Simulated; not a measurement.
# H_F (0) in a 54-atom cell of LiF (Fm-3m)

Wanted: the geometry of H_F at charge 0 in LiF (Fm-3m), and the states that it brings. We take a cell of 54 host atoms with 1 F taken out and 1 H put in.

Method: plane-wave PAW DFT, LDA; relaxation and single points of a defect supercell.

**1. The starting structure**

The cell holds 54 atoms: 27 Li, 26 F and 1 H. Cell: a = 8.292 Å, b = 8.292 Å, c = 8.292 Å, α = 60.0°, β = 60.0°, γ = 60.0°. It derives from LiF (space group Fm-3m). Nearest the centre at fractional (0.500, 0.500, 0.500): H28 at 0.00 Å, Li51 at 1.95 Å, Li47 at 1.95 Å, Li35 at 1.95 Å, Li45 at 1.95 Å, Li29 at 1.95 Å, Li33 at 1.95 Å, F26 at 2.76 Å.

Structure file:

```xyz
54
Lattice="0.0000 5.8633 5.8633 5.8633 0.0000 5.8633 5.8633 5.8633 0.0000" Properties=species:S:1:pos:R:3 pbc="T T T"
Li    0.0000    0.0000    0.0000
F     1.9544    1.9544    1.9544
Li    1.9544    1.9544    0.0000
F     3.9089    3.9089    1.9544
Li    3.9089    3.9089    0.0000
F     5.8633    5.8633    1.9544
Li    1.9544    0.0000    1.9544
F     3.9089    1.9544    3.9089
Li    3.9089    1.9544    1.9544
F     5.8633    3.9089    3.9089
Li    5.8633    3.9089    1.9544
F     7.8178    5.8633    3.9089
Li    3.9089    0.0000    3.9089
F     5.8633    1.9544    5.8633
Li    5.8633    1.9544    3.9089
F     7.8178    3.9089    5.8633
Li    7.8178    3.9089    3.9089
F     9.7722    5.8633    5.8633
Li    0.0000    1.9544    1.9544
F     1.9544    3.9089    3.9089
Li    1.9544    3.9089    1.9544
F     3.9089    5.8633    3.9089
Li    3.9089    5.8633    1.9544
F     5.8633    7.8178    3.9089
Li    1.9544    1.9544    3.9089
F     3.9089    3.9089    5.8633
Li    3.9089    3.9089    3.9089
H     5.8633    5.8633    5.8633
Li    5.8633    5.8633    3.9089
F     7.8178    7.8178    5.8633
Li    3.9089    1.9544    5.8633
F     5.8633    3.9089    7.8178
Li    5.8633    3.9089    5.8633
F     7.8178    5.8633    7.8178
Li    7.8178    5.8633    5.8633
F     9.7722    7.8178    7.8178
Li    0.0000    3.9089    3.9089
F     1.9544    5.8633    5.8633
Li    1.9544    5.8633    3.9089
F     3.9089    7.8178    5.8633
Li    3.9089    7.8178    3.9089
F     5.8633    9.7722    5.8633
Li    1.9544    3.9089    5.8633
F     3.9089    5.8633    7.8178
Li    3.9089    5.8633    5.8633
F     5.8633    7.8178    7.8178
Li    5.8633    7.8178    5.8633
F     7.8178    9.7722    7.8178
Li    3.9089    3.9089    7.8178
F     5.8633    5.8633    9.7722
Li    5.8633    5.8633    7.8178
F     7.8178    7.8178    9.7722
Li    7.8178    7.8178    7.8178
F     9.7722    9.7722    9.7722
```

The host's dielectric constants go in as inputs: 2.09 for the electrons alone, 9.00 with the ions, computed on the host (DFPT, PBEsol, on the r2SCAN cell), and a cell off the functional's own equilibrium shifts the ionic part.

The cell's shortest repeat is 8.3 Å.

**2. Geometry, LDA**

Each atom starts 0.05 Å or so off its site in a random direction: a symmetric start keeps its symmetry, and would miss off-centre moves and Jahn–Teller distortions. Forces are taken at the zone centre alone.

q0.relax_smeared/input.yaml reads:

```yaml
crystal:
  lattice:
    - [0.0, 1.95444212, 1.95444212]
    - [1.95444212, 0.0, 1.95444212]
    - [1.95444212, 1.95444212, 0.0]
  atoms:
    - { symbol: Li, position: [0.0, 0.0, 0.0] }
    - { symbol: F, position: [0.5, 0.5, 0.5] }
  supercell: [3, 3, 3]
  defects: [{ substitution: { at: 27, symbol: H } }]
basis:
  ecutwfc: 420
  xc_grid: 2
hamiltonian:
  xc: lda
kpoints:
  mp_grid: { grid: [1, 1, 1] }
scf:
  occupations: { method: fermi_dirac, width: 0.01 }
  max_iter: 60
output:
  forces: true
  charged_corrections: { epsilon: 2.09, static_epsilon: 9.0 }
relax:
  f_tol: 0.01
  max_steps: 80
  random_displacement: { amplitude: 0.05, seed: 7 }
checkpoint:
  write: "../q0.relax_smeared.run"
  compress: false
  write_wavefunctions: true
  write_every: 100000
```

The run is started by

```console
dft run input.yaml --threads 4 --pin off --max-ram 7536MiB --backend cpu --events-out ev --progress --plain --runs-dir out
```

Numbers of over 12 decimals in the logs are rounded to 6 here.

Log:

```text
[... repeated set-up lines and file paths are left out, and long positions are rounded to six places ...]
Engine: dft, x86_64-unknown-linux-gnu
Pseudopotentials: kind: paw
Pseudopotential: Li, paw, valence charge 3, recommended cutoff 420 eV (normal), Li.paw
Pseudopotential: F, paw, valence charge 7, recommended cutoff 420 eV (normal), F.paw
Pseudopotential: H, paw, valence charge 1, recommended cutoff 420 eV (normal), H.paw
Functional definition: SPW92
  exchange = slater_x
  correlation = pw_c
Crystal: 54 atoms, lattice volume = 403.146 Å³
Basis set: ecut = 420 eV, 7799 PW (Γ), exchange–correlation on 120×120×120 points (8 copies of the dense FFT grid, shifted against one another)
Bands: 186, of which v1, the nominal top of the filled ones, is band 132 counted from 1 (131 counted from 0)
Symmetry: 1 space group operations
k-points: 1
Non-local potential: Li, projectors of the file, l = 0: 3, l = 1: 2, l = 2: 1
Non-local potential: F, projectors of the file, l = 0: 2, l = 1: 2, l = 2: 1
Non-local potential: H, projectors of the file, l = 0: 2, l = 1: 1
PAW form: soft (Blöchl's): semilocal exchange-correlation on the pseudo side does not see the compensation charge
PAW frozen core: F, regenerated for the run's functional, and the local potential with it (the file was generated under x = pbe(κ = 0.804, μ = 0.219515), c = pbe(β = 0.066725))
PAW one-centre angular grid: Li, 110 points (default); XC on 64 Gauss nodes
PAW one-centre angular grid: F, 110 points (default); XC on 64 Gauss nodes
PAW one-centre angular grid: H, 110 points (default); XC on 64 Gauss nodes
Initial density: superposition of atomic densities (neutral atoms: chi_scale 0, normalization atom), corrected by the library's trained network
Initial wavefunctions: pseudopotential atomic-orbital guess
Functional: x = slater, c = lda
SCF iter   1: F=—  HF=-26183.774181 eV  |F-HF|=—  |Δ(HF+E_count)|=         —  Δρ=2.13e-2  dr2=1.20e0  ethr=1.77e-3  ⟨swp⟩=6.0  Hψ=751  notcnv=0  defer=16
preconditioner: auto → Resta (q_TF=auto, 2.542 Å⁻¹)  ε∞=2.7  [insulator: Δε(μ)=7.578 eV  Ē_g=20.332 eV  σ=0.010 eV  W_gap=1.00  n_scr=112 (ndim 8)  ℏωp=26.8 eV  f_vac=0.000  D(μ)=0.00/eV (n_scr^D=0)  ε∞_Penn≈2.7]
SCF iter   2: F=—  HF=-26183.298563 eV  |F-HF|=—  |Δ(HF+E_count)|=   4.76e-1  Δρ=5.42e-3  dr2=3.54e-2  ethr=4.54e-4  ⟨swp⟩=3.0  Hψ=327  notcnv=0  defer=46
SCF iter   3: F=—  HF=-26183.267314 eV  |F-HF|=—  |Δ(HF+E_count)|=   3.12e-2  Δρ=2.14e-3  dr2=1.02e-2  ethr=1.34e-5  ⟨swp⟩=2.0  Hψ=280  notcnv=0  defer=46
SCF iter   4: F=—  HF=-26183.261817 eV  |F-HF|=—  |Δ(HF+E_count)|=   5.50e-3  Δρ=3.54e-4  dr2=2.53e-4  ethr=3.86e-6  ⟨swp⟩=2.0  Hψ=280  notcnv=0  defer=46
SCF iter   5: F=—  HF=-26183.262598 eV  |F-HF|=—  |Δ(HF+E_count)|=   7.81e-4  Δρ=1.76e-4  dr2=6.71e-5  ethr=9.59e-8  ⟨swp⟩=2.0  Hψ=244  notcnv=0  defer=46
SCF iter   6: F=-26183.262579 eV  HF=-26183.262579 eV  |F-HF|=1.53e-7  |Δ(HF+E_count)|=   1.98e-5  Δρ=2.31e-5  dr2=9.04e-7  ethr=9.47e-10  ⟨swp⟩=3.0  Hψ=567  notcnv=0
SCF 1 converged in 6 iterations: F = -26183.262579 eV  dr2 = 9.04e-7
  greatest PAW one-centre occupation: 1.000 electrons in one spin orbital (limit 2), on the Li atom at site 20 (counted from 0), in its partial waves of l = 0
relax step   1: F+E_penalty+E_count = -26183.26257874 eV  Δ(F+E_penalty+E_count) = +0.000e0 eV  max|allowed force component| = 4.983e-1 eV/Å  Δτ_max = 0.0000 Å  (6 SCF iters, dr2 threshold 2.50e-6 eV, accepted)
[... the SCF cycles and remarks between the steps are left out from here to the last step ...]
relax step   2: F+E_penalty+E_count = -26183.47898812 eV  Δ(F+E_penalty+E_count) = -2.164e-1 eV  max|allowed force component| = 3.486e-1 eV/Å  Δτ_max = 0.0566 Å  (5 SCF iters, dr2 threshold 1.55e-5 eV, accepted)
relax step   3: F+E_penalty+E_count = -26183.66735862 eV  Δ(F+E_penalty+E_count) = -1.884e-1 eV  max|allowed force component| = 6.316e-3 eV/Å  Δτ_max = 0.0478 Å  (5 SCF iters, dr2 threshold 7.60e-6 eV, accepted)
iter 1 solved again at ethr=1.87e-9 eV; its pass at ethr=3.10e-3 eV (dr2=4.93e-6 eV) is discarded
SCF iter   1: F=—  HF=-26183.667360 eV  |F-HF|=—  |Δ(HF+E_count)|=         —  Δρ=4.49e-5  dr2=4.93e-6  ethr=1.87e-9  ⟨swp⟩=1.0  Hψ=517  notcnv=0  defer=46
SCF iter   2: F=—  HF=-26183.667360 eV  |F-HF|=—  |Δ(HF+E_count)|=   3.35e-7  Δρ=2.04e-5  dr2=1.27e-6  ethr=1.87e-9  ⟨swp⟩=2.0  Hψ=218  notcnv=0  defer=46
SCF iter   3: F=—  HF=-26183.667360 eV  |F-HF|=—  |Δ(HF+E_count)|=   5.69e-8  Δρ=9.76e-6  dr2=3.50e-7  ethr=4.81e-10  ⟨swp⟩=2.0  Hψ=222  notcnv=0  defer=46
SCF iter   4: F=-26183.667360 eV  HF=-26183.667360 eV  |F-HF|=2.32e-9  |Δ(HF+E_count)|=   3.48e-8  Δρ=1.52e-6  dr2=4.84e-9  ethr=3.79e-11  ⟨swp⟩=3.0  Hψ=454  notcnv=0
SCF 4 converged in 4 iterations: F = -26183.667360 eV  dr2 = 4.84e-9
relax step   4: F+E_penalty+E_count = -26183.66735999 eV  Δ(F+E_penalty+E_count) = -1.370e-6 eV  max|allowed force component| = 6.304e-3 eV/Å  Δτ_max = 0.0000 Å  (4 SCF iters, accepted)
NSCF: frozen V_eff on 1 k-points
the band table was solved once a step of the walk had ended and its energy, with any forces and stress, was formed, with the checks that follow a solve (903 applications of the Hamiltonian). They found nothing against the state; [...]
SCF converged after 4 iterations
Free energy (F): -26183.667360 eV
Harris-Foulkes:  -26183.667360 eV  (|F-HF|=2.32e-9)
Internal energy: -26183.667360 eV  (E = F + TS)
E sigma→0 (E₀):  -26183.667360 eV
Fermi energy:    7.238795 eV
--- Per-component energies (eV) ---
  E_band       = -3022.756061
  E_kinetic    = 6014.144227
  E_local      = -16457.845436  (includes V_loc(G=0)·N_el)
  E_nonlocal   = 1088.762077
  E_hartree    = 5727.742805
  E_xc         = -2359.365063
  E_vxc        = -3057.749517  (∫ρ·V_xc dr)
  E_paw        = -5386.343115  (= ΣΔE_a)
  E_vpaw       = -2065.602557  (= ΣTr[D̂ρ^β])
  E_aug_tail   = 0.052798  (compensation charges beyond the density's cutoff)
  E_ewald      = -14813.760196
  E_core_change = 2.944545  (= ΣΔE_core)
  E_smearing   = -0.000000  (= −TS)
  E_closure    = 0.000000  (closes the sum)
  Σ components = -26183.667360   (vs F -26183.667360, Δ=0.00e0)
--- Forces (eV/Å), atoms counted from 1 ---
  atom   1  Li     0.00093978     0.00088166     0.00337154
  atom   2  F     -0.00116981     0.00049090     0.00284250
  [... 25 atoms left out ...]
  atom  28  H     -0.00255069     0.00024342     0.00327017
  atom  29  Li    -0.00386283     0.00081128    -0.00287918
  [... 3 atoms left out ...]
  atom  33  Li    -0.00232149    -0.00263034    -0.00364221
  atom  34  F     -0.00298210     0.00353429     0.00306484
  atom  35  Li     0.00328013     0.00145025    -0.00443154
  [... 8 atoms left out ...]
  atom  44  F      0.00292374     0.00107100     0.00308662
  atom  45  Li    -0.00347002    -0.00148873    -0.00034909
  atom  46  F      0.00094183     0.00120166     0.00299651
  atom  47  Li     0.00132063     0.00065192    -0.00556034
  [... 3 atoms left out ...]
  atom  51  Li     0.00098137    -0.00138165    -0.00216735
  [... 3 atoms left out ...]
  max |Σ_I F_I| component: 2.23e-5 eV/Å
--- Band table (eV) ---
  k-point 0: bands = ["-38.3569", "-38.2895", "-38.2891", "-38.2887", [... 178 left out ...] "18.9372", "18.9391", "18.9410", "20.1124"]
--- Relaxed structure (4 steps of the walk, 4 accepted, 0 SCFs on fresh bases) ---
  F+E_penalty+E_count = -26183.66735999 eV   max|allowed force component| = 6.304e-3 eV/Å
  atoms:
    - { symbol: Li, position: [-0.001123, 0.000643, 0.000167] }
    - { symbol: F, position: [0.165437, 0.167382, 0.166850] }
    [... 25 atoms left out ...]
    - { symbol: H, position: [0.498785, 0.500815, 0.500258] }
    - { symbol: Li, position: [0.331101, 0.333078, 0.668027] }
    [... 3 atoms left out ...]
    - { symbol: Li, position: [0.331234, 0.668697, 0.332259] }
    - { symbol: F, position: [0.498802, 0.834407, 0.500182] }
    - { symbol: Li, position: [0.331295, 0.668706, 0.667718] }
    [... 8 atoms left out ...]
    - { symbol: F, position: [0.832542, 0.500684, 0.166510] }
    - { symbol: Li, position: [0.666698, 0.332965, 0.332430] }
    - { symbol: F, position: [0.832533, 0.500724, 0.500152] }
    - { symbol: Li, position: [0.666908, 0.332985, 0.667825] }
    [... 3 atoms left out ...]
    - { symbol: Li, position: [0.666849, 0.668594, 0.332223] }
    [... 3 atoms left out ...]
```

It took 5.8 s on 4 threads of Intel Xeon Platinum 8488C (Sapphire Rapids), shared host; peak memory 0.61 GiB.

The steps of the relaxation:

| step | energy less that of the first step (eV) | largest force component (eV/Å) |
| --- | --- | --- |
| 1 | 0.0000 | 0.4983 |
| 2 | -0.2164 | 0.3486 |
| 3 | -0.4048 | 0.0063 |
| 4 | -0.4048 | 0.0063 |

The atoms that moved most (Å, from the sites as typed, ahead of the random displacement, the mean shift of all atoms taken out):

| atom | dx | dy | dz | length |
| --- | --- | --- | --- | --- |
| Li51 | 0.000 | 0.000 | 0.014 | 0.014 |
| Li47 | 0.000 | 0.014 | 0.001 | 0.014 |
| Li33 | 0.000 | -0.013 | 0.001 | 0.013 |
| Li35 | 0.013 | 0.000 | 0.002 | 0.013 |
| Li29 | 0.001 | 0.000 | -0.013 | 0.013 |
| Li45 | -0.013 | 0.000 | 0.000 | 0.013 |

The largest force component ends at 0.0063 eV/Å, within the tolerance of 0.01 eV/Å. The energy fell by 0.40 eV, counted from the randomly displaced start.

Neighbours of H28 at the end:

| atom | distance (Å) |
| --- | --- |
| Li35 | 1.966 |
| Li29 | 1.967 |
| Li33 | 1.967 |
| Li45 | 1.968 |
| Li47 | 1.968 |
| Li51 | 1.969 |
| F12 | 2.765 |
| F16 | 2.766 |
| F34 | 2.766 |
| F30 | 2.766 |
| F24 | 2.766 |
| F10 | 2.766 |
| F22 | 2.767 |
| F46 | 2.767 |
| F26 | 2.767 |
| F40 | 2.767 |

[end of part 1 of 2]

[Logs are printed without paths, hosts, clocks, repeated set-up lines and the standing remarks that a program may print on its own settings, such as how far it seeks lower states.]

[Hosts, paths, dates, database ids (printed as entryN), source tags and the programs' standing remarks are cut or masked in the printed files.]

[A defect's name tells the site on which it was built; relaxed atoms can leave that site.]

[For some hosts the program warned that the k-mesh of the response run may be too coarse for force constants and the static dielectric constant; such warnings are not shown here.]
